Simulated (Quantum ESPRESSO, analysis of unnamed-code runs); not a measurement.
# Exciting V_O (site 2) (+1) in TaAlO4 (C2/m) with typed occupations (Quantum ESPRESSO), part 2 of 2

Aim: an excitation within one spin channel of V_O (site 2) in TaAlO4 (C2/m) at charge +1. Model: a cell of 48 host atoms with 1 O taken out.

Quantum ESPRESSO 7.5; Quantum ESPRESSO plane-wave DFT, LDA-PW92, JTH 2.0 LDA potentials; Delta-SCF excited state of a defect supercell.

So far: Set-up; Relaxation of the ground state.

**3. Relaxation with one electron moved**

Level of this step: Quantum ESPRESSO plane-wave DFT, LDA-PW92, JTH 2.0 LDA potentials; Delta-SCF by typed occupations, relaxation of all atoms (Quantum ESPRESSO).

With occupations typed band by band, the forces are those of the excited state. The program orders bands by energy in each iteration, so the occupations follow the order, not the orbital.

One spin-up electron is taken from band 157 and put into band 158; the levels lie 1.98 eV apart.

Contents of pw.in:

```
&CONTROL
  calculation = 'relax'
  prefix = 'pwscf'
  outdir = './tmp'
  pseudo_dir = './pseudo'
  tprnfor = .true.
  disk_io = 'low'
  nstep = 90
  forc_conv_thr = 0.00047
  etot_conv_thr = 0.0001
/
&SYSTEM
  ibrav = 0
  A = 7.40148188
  nat = 47
  ntyp = 3
  ecutwfc = 36
  ecutrho = 216
  nbnd = 165
  occupations = 'from_input'
  nspin = 2
  starting_magnetization(1) = 0.0385
  starting_magnetization(2) = 0.1667
  starting_magnetization(3) = 0.0833
  tot_charge = 1
  nosym = .true.
/
&ELECTRONS
  conv_thr = 5d-08
  electron_maxstep = 140
  mixing_beta = 0.25
  startingpot = 'file'
  startingwfc = 'file'
/
&IONS
  ion_dynamics = 'bfgs'
/
ATOMIC_SPECIES
Ta   180.9479 Ta.LDA_PW-JTH.UPF
Al    26.9815 Al.LDA_PW-JTH.UPF
O     15.9990 O.LDA_PW-JTH.UPF
CELL_PARAMETERS alat
  -0.2629329960    0.5053323723    0.8218913757
   1.3603749372    0.0000000000    0.8219872306
   1.6233079331    0.5053323723    0.0000958549
ATOMIC_POSITIONS alat
Ta     0.9271780368    0.2527727542    0.1903710855
Ta     1.7337260305    0.5076486330    0.1875341323
Ta     1.4708093535    0.5033891950    1.0094408238
[... 9 atom lines left out ...]
Al     1.8132379240    0.2528349189    0.9694645170
[... 18 atom lines left out ...]
O      0.4453051757    0.2528542404    0.3876119148
[... 12 atom lines left out ...]
O      1.7394854679    0.4950444348    0.9428010505
O      0.1161529598    0.5159701189    0.9427584999
O      0.9416861039    0.7581312648    0.9387257309
K_POINTS gamma
OCCUPATIONS
1 1 1 1 1 1 1 1 1 1
1 1 1 1 1 1 1 1 1 1
1 1 1 1 1 1 1 1 1 1
1 1 1 1 1 1 1 1 1 1
1 1 1 1 1 1 1 1 1 1
1 1 1 1 1 1 1 1 1 1
1 1 1 1 1 1 1 1 1 1
1 1 1 1 1 1 1 1 1 1
1 1 1 1 1 1 1 1 1 1
1 1 1 1 1 1 1 1 1 1
1 1 1 1 1 1 1 1 1 1
1 1 1 1 1 1 1 1 1 1
1 1 1 1 1 1 1 1 1 1
1 1 1 1 1 1 1 1 1 1
1 1 1 1 1 1 1 1 1 1
1 1 1 1 1 1 0 1 0 0
0 0 0 0 0

1 1 1 1 1 1 1 1 1 1
1 1 1 1 1 1 1 1 1 1
1 1 1 1 1 1 1 1 1 1
1 1 1 1 1 1 1 1 1 1
1 1 1 1 1 1 1 1 1 1
1 1 1 1 1 1 1 1 1 1
1 1 1 1 1 1 1 1 1 1
1 1 1 1 1 1 1 1 1 1
1 1 1 1 1 1 1 1 1 1
1 1 1 1 1 1 1 1 1 1
1 1 1 1 1 1 1 1 1 1
1 1 1 1 1 1 1 1 1 1
1 1 1 1 1 1 1 1 1 1
1 1 1 1 1 1 1 1 1 1
1 1 1 1 1 1 1 1 1 1
1 1 1 1 1 1 0 0 0 0
0 0 0 0 0
```

Launch:

```sh
$ OMP_NUM_THREADS=1 mpirun -n 4 pw.x -in pw.in > pw.out
```

Log:

```text
[shortened: banners, details of potentials and solvers, and blank lines are left out]
[banner, memory and clock lines left out]
     file Ta.LDA_PW-JTH.UPF: wavefunction(s)  5S 6S 5P 6P 5D 0D renormalized
     file Al.LDA_PW-JTH.UPF: wavefunction(s)  3S 0S 3P 0P renormalized
     file O.LDA_PW-JTH.UPF: wavefunction(s)  0S 2P 0P renormalized
     gamma-point specific algorithms are used
     one sub-group per band group will be used
     bravais-lattice index     =            0
     lattice parameter (alat)  =      13.9868  a.u.
     unit-cell volume          =    3689.6341 (a.u.)^3
     number of atoms/cell      =           47
     number of atomic types    =            3
     number of electrons       =       313.00
     number of Kohn-Sham states=          165
     kinetic-energy cutoff     =      36.0000  Ry
     charge density cutoff     =     216.0000  Ry
     scf convergence threshold =      5.0E-08
     mixing beta               =       0.2500
     number of iterations used =            8  plain     mixing
     energy convergence thresh.=      1.0E-04
     force convergence thresh. =      4.7E-04
     Exchange-correlation= SLA PW NOGX NOGC
                           (   1   4   0   0   0   0   0)
     nstep                     =           90
     crystal axes: (cart. coord. in units of alat)
               a(1) = (  -0.262933   0.505332   0.821891 )
               a(2) = (   1.360375   0.000000   0.821987 )
               a(3) = (   1.623308   0.505332   0.000096 )
     PseudoPot. # 1 for Ta read from file:
     Ta.LDA_PW-JTH.UPF
     Pseudo is Projector augmented-wave + core cor, Zval = 13.0
     Shape of augmentation charge: SINC**2
     PseudoPot. # 2 for Al read from file:
     Al.LDA_PW-JTH.UPF
     Pseudo is Projector augmented-wave + core cor, Zval =  3.0
     Shape of augmentation charge: SINC**2
     PseudoPot. # 3 for O  read from file:
     O.LDA_PW-JTH.UPF
     Pseudo is Projector augmented-wave + core cor, Zval =  6.0
     Shape of augmentation charge: SINC**2
     atomic species   valence    mass     pseudopotential
     Ta               13.00   180.94790     Ta( 1.00)
     Al                3.00    26.98150     Al( 1.00)
     O                 6.00    15.99900     O ( 1.00)
     Starting magnetic structure
     atomic species   magnetization
     Ta              0.038
     Al              0.167
     O               0.083
     No symmetry found
     site n.     atom                  positions (alat units)
         1        Ta     tau(   1) = (   0.9271780   0.2527728   0.1903711  )
[...]
number of k points=     1
                       cart. coord. in units 2pi/alat
        k(    1) = (   0.0000000   0.0000000   0.0000000), wk =   1.0000000
[...]
iteration #  1     ecut=    36.00 Ry     beta= 0.25
     total energy              =   -7240.01268532 Ry
     estimated scf accuracy    <       0.07948677 Ry
     total magnetization       =     1.00 Bohr mag/cell
[...]
iteration #  7     ecut=    36.00 Ry     beta= 0.25
[...]
k = 0.0000 0.0000 0.0000 (  6746 PWs)   bands (ev):
   -60.4071 -60.3408 -60.1818 -60.1662 -60.1658 -60.1638 -59.9923 -59.9900
[...]
k = 0.0000 0.0000 0.0000 (  6746 PWs)   bands (ev):
   -60.4047 -60.3397 -60.1786 -60.1639 -60.1624 -60.1619 -59.8256 -59.8234
[...]
highest occupied, lowest unoccupied level (ev):     6.5632    9.1569
!    total energy              =   -7240.05442305 Ry
[...]
estimated scf accuracy    <          3.6E-10 Ry
[...]
total magnetization       =     1.00 Bohr mag/cell
     absolute magnetization    =     1.11 Bohr mag/cell
     convergence has been achieved in   7 iterations
     Forces acting on atoms (cartesian axes, Ry/au):
     atom    1 type  1   force =     0.00037086    0.00000072   -0.00010534
[...]
Total force =     0.001792     Total SCF correction =     0.000078
[...]
number of scf cycles    =  18
     number of bfgs steps    =  17
     energy             old  =   -7240.0544171698 Ry
     energy             new  =   -7240.0544230484 Ry
     CASE: energy            _new < energy            _old
     new trust radius        =       0.0014074815 bohr
[...]
ATOMIC_POSITIONS (alat)
Ta               0.9311656660        0.2527905762        0.1897265769
[...]
Self-consistent Calculation
     iteration #  1     ecut=    36.00 Ry     beta= 0.25
     total energy              =   -7240.05442754 Ry
     estimated scf accuracy    <       0.00000332 Ry
     total magnetization       =     1.00 Bohr mag/cell
[...]
iteration #  7     ecut=    36.00 Ry     beta= 0.25
[...]
k = 0.0000 0.0000 0.0000 (  6746 PWs)   bands (ev):
   -60.4065 -60.3406 -60.1822 -60.1662 -60.1658 -60.1638 -59.9916 -59.9894
[...]
k = 0.0000 0.0000 0.0000 (  6746 PWs)   bands (ev):
   -60.4041 -60.3395 -60.1790 -60.1639 -60.1624 -60.1619 -59.8250 -59.8227
[...]
highest occupied, lowest unoccupied level (ev):     6.5620    9.1575
!    total energy              =   -7240.05442717 Ry
[...]
estimated scf accuracy    <          2.5E-10 Ry
[...]
total magnetization       =     1.00 Bohr mag/cell
     absolute magnetization    =     1.11 Bohr mag/cell
     convergence has been achieved in   7 iterations
     Forces acting on atoms (cartesian axes, Ry/au):
     atom    1 type  1   force =     0.00004214   -0.00000085   -0.00004160
[...]
Total force =     0.001482     Total SCF correction =     0.000072
[...]
bfgs converged in  19 scf cycles and  18 bfgs steps
[...]
End of BFGS Geometry Optimization
     Final energy             =   -7240.0544271728 Ry
[...]
ATOMIC_POSITIONS (alat)
Ta               0.9311656660        0.2527905762        0.1897265769
```

Step by step:

| step | energy less that of the first step (eV) |
| --- | --- |
| 0 | 0.0000 |
| 1 | -0.4229 |
| 2 | -0.4615 |
| 3 | -0.4806 |
| 4 | -0.4951 |
| 5 | -0.4993 |
| 6 | -0.5032 |
| 7 | -0.5059 |
| 8 | -0.5085 |
| 9 | -0.5100 |
| 10 | -0.5111 |
| 11 | -0.5119 |
| 12 | -0.5124 |
| 13 | -0.5128 |
| 14 | -0.5131 |
| 15 | -0.5133 |
| 16 | -0.5134 |
| 17 | -0.5135 |
| 18 | -0.5135 |

The atoms that moved most (Å):

| atom | dx | dy | dz | length |
| --- | --- | --- | --- | --- |
| Ta2 | -0.033 | -0.080 | 0.028 | 0.091 |
| Ta3 | -0.034 | 0.079 | 0.028 | 0.091 |
| O29 | -0.024 | 0.049 | -0.037 | 0.066 |
| O30 | -0.025 | -0.049 | -0.036 | 0.066 |
| O37 | 0.011 | 0.060 | 0.023 | 0.065 |
| O38 | 0.011 | -0.060 | 0.023 | 0.065 |
| O19 | -0.040 | 0.000 | 0.050 | 0.064 |
| Al13 | 0.060 | 0.000 | 0.006 | 0.060 |

From the first step to the last the energy fell by 0.514 eV, and the largest move was 0.09 Å (Ta2 and 1 other atom alike).

**4. Single points along the line**

The straight line between the two minima reduces the change of structure to one coordinate; points past both ends test how harmonic the wells are.

R(λ) = R₀ + λ (R₁ − R₀), centre of mass held: λ = 0 is the minimum of the ground state, λ = 1 that of the excited state. One of the runs, excited state at λ = 0:

pw.in: that of step 3 with these lines changed.

```diff
@@ -1,3 +1,3 @@
 &CONTROL
-  calculation = 'relax'
+  calculation = 'scf'
   prefix = 'pwscf'
@@ -7,5 +7,2 @@
   disk_io = 'low'
-  nstep = 90
-  forc_conv_thr = 0.00047
-  etot_conv_thr = 0.0001
 /
@@ -33,5 +30,2 @@
   startingwfc = 'file'
-/
-&IONS
-  ion_dynamics = 'bfgs'
 /
```

Log:

```text
[shortened: banners, details of potentials and solvers, and blank lines are left out]
[banner, memory and clock lines left out]
     file Ta.LDA_PW-JTH.UPF: wavefunction(s)  5S 6S 5P 6P 5D 0D renormalized
     file Al.LDA_PW-JTH.UPF: wavefunction(s)  3S 0S 3P 0P renormalized
     file O.LDA_PW-JTH.UPF: wavefunction(s)  0S 2P 0P renormalized
     gamma-point specific algorithms are used
     one sub-group per band group will be used
     bravais-lattice index     =            0
     lattice parameter (alat)  =      13.9868  a.u.
     unit-cell volume          =    3689.6341 (a.u.)^3
     number of atoms/cell      =           47
     number of atomic types    =            3
     number of electrons       =       313.00
     number of Kohn-Sham states=          165
     kinetic-energy cutoff     =      36.0000  Ry
     charge density cutoff     =     216.0000  Ry
     scf convergence threshold =      5.0E-08
     mixing beta               =       0.2500
[...]
estimated scf accuracy    <      12.05744252 Ry
     total magnetization       =     1.00 Bohr mag/cell
[...]
iteration # 19     ecut=    36.00 Ry     beta= 0.25
[...]
k = 0.0000 0.0000 0.0000 (  6746 PWs)   bands (ev):
   -60.4572 -60.3361 -60.1549 -60.1529 -60.1423 -60.1382 -60.0064 -60.0047
[...]
k = 0.0000 0.0000 0.0000 (  6746 PWs)   bands (ev):
   -60.4529 -60.3332 -60.1513 -60.1493 -60.1372 -60.1334 -59.8447 -59.8431
[...]
highest occupied, lowest unoccupied level (ev):     6.5780    8.2775
!    total energy              =   -7240.01668259 Ry
[...]
estimated scf accuracy    <       0.00000001 Ry
[...]
total magnetization       =     1.00 Bohr mag/cell
     absolute magnetization    =     1.12 Bohr mag/cell
     convergence has been achieved in  19 iterations
     Forces acting on atoms (cartesian axes, Ry/au):
     atom    1 type  1   force =     0.00736251    0.00006607    0.00168521
[...]
Total force =     0.232678     Total SCF correction =     0.000274
```

Energies over each state's relaxed minimum (eV):

| λ | Q (amu½ Å) | excited state | ground state |
| --- | --- | --- | --- |
| -0.4 | -0.793 | 0.9727 | 0.0691 |
| 0 | 0.000 | 0.5135 | 0.0000 |
| 0.5 | 0.992 | 0.1339 | 0.1145 |
| 1 | 1.983 | 0.0000 | 0.4740 |
| 1.4 | 2.777 | 0.0927 | 0.9553 |

**5. Configuration-coordinate diagram**

Each curve is fitted by a parabola E = ½ Ω² Q² through its minimum; S = relaxation energy / ħΩ.

ΔQ = 1.983 amu½ Å, ΔR = 0.251 Å, modal mass 62.6 amu.

| state | ħΩ (meV) | relaxation energy (eV) | S | largest miss (meV) |
| --- | --- | --- | --- | --- |
| excited state | 32.6 | 0.514 | 15.74 | 12.8 |
| ground state | 32.1 | 0.474 | 14.78 | 10.0 |

**6. Results**

```json
{
 "relaxed excitation energy (LDA-PW92)": "1.66 eV",
 "vertical energy up": "2.17 eV",
 "vertical energy down": "1.18 eV",
 "ΔQ": "1.98 amu½ Å",
 "Huang–Rhys factor on the line (ground state)": "14.8"
}
```

In words: The relaxed excitation costs 1.66 eV, with vertical energies of 2.17 eV up and 1.18 eV down. From the minimum of the ground state to that of the excited state the largest moves are 0.06 to 0.09 Å, by 2 Ta and 4 O atoms, 1.9 to 2.9 Å from the defect's centre. The vertical energy up is 0.19 eV above the difference of the two Kohn–Sham levels. Both levels gather near the centre or stand apart from the bands in the table of levels, so this is read as a transition between defect levels. No dipole was computed. Limits: one start from small random displacements, which can miss a deeper distorted minimum; one cell of 47 atoms at the zone centre, images 7.4 Å apart; that one point can miss the host's band edges, so a level near an edge may be bound by the sampling alone; LDA-PW92 makes the gap too small and tends to spread out bound carriers; no spin–orbit coupling, which matters for the heavy atoms here.

[Logs are printed without paths, hosts, clocks, repeated set-up lines and the standing remarks that a program may print on its own settings, such as how far it seeks lower states.]

[Hosts, paths, dates, database ids (printed as entryN), source tags and the programs' standing remarks are cut or masked in the printed files.]
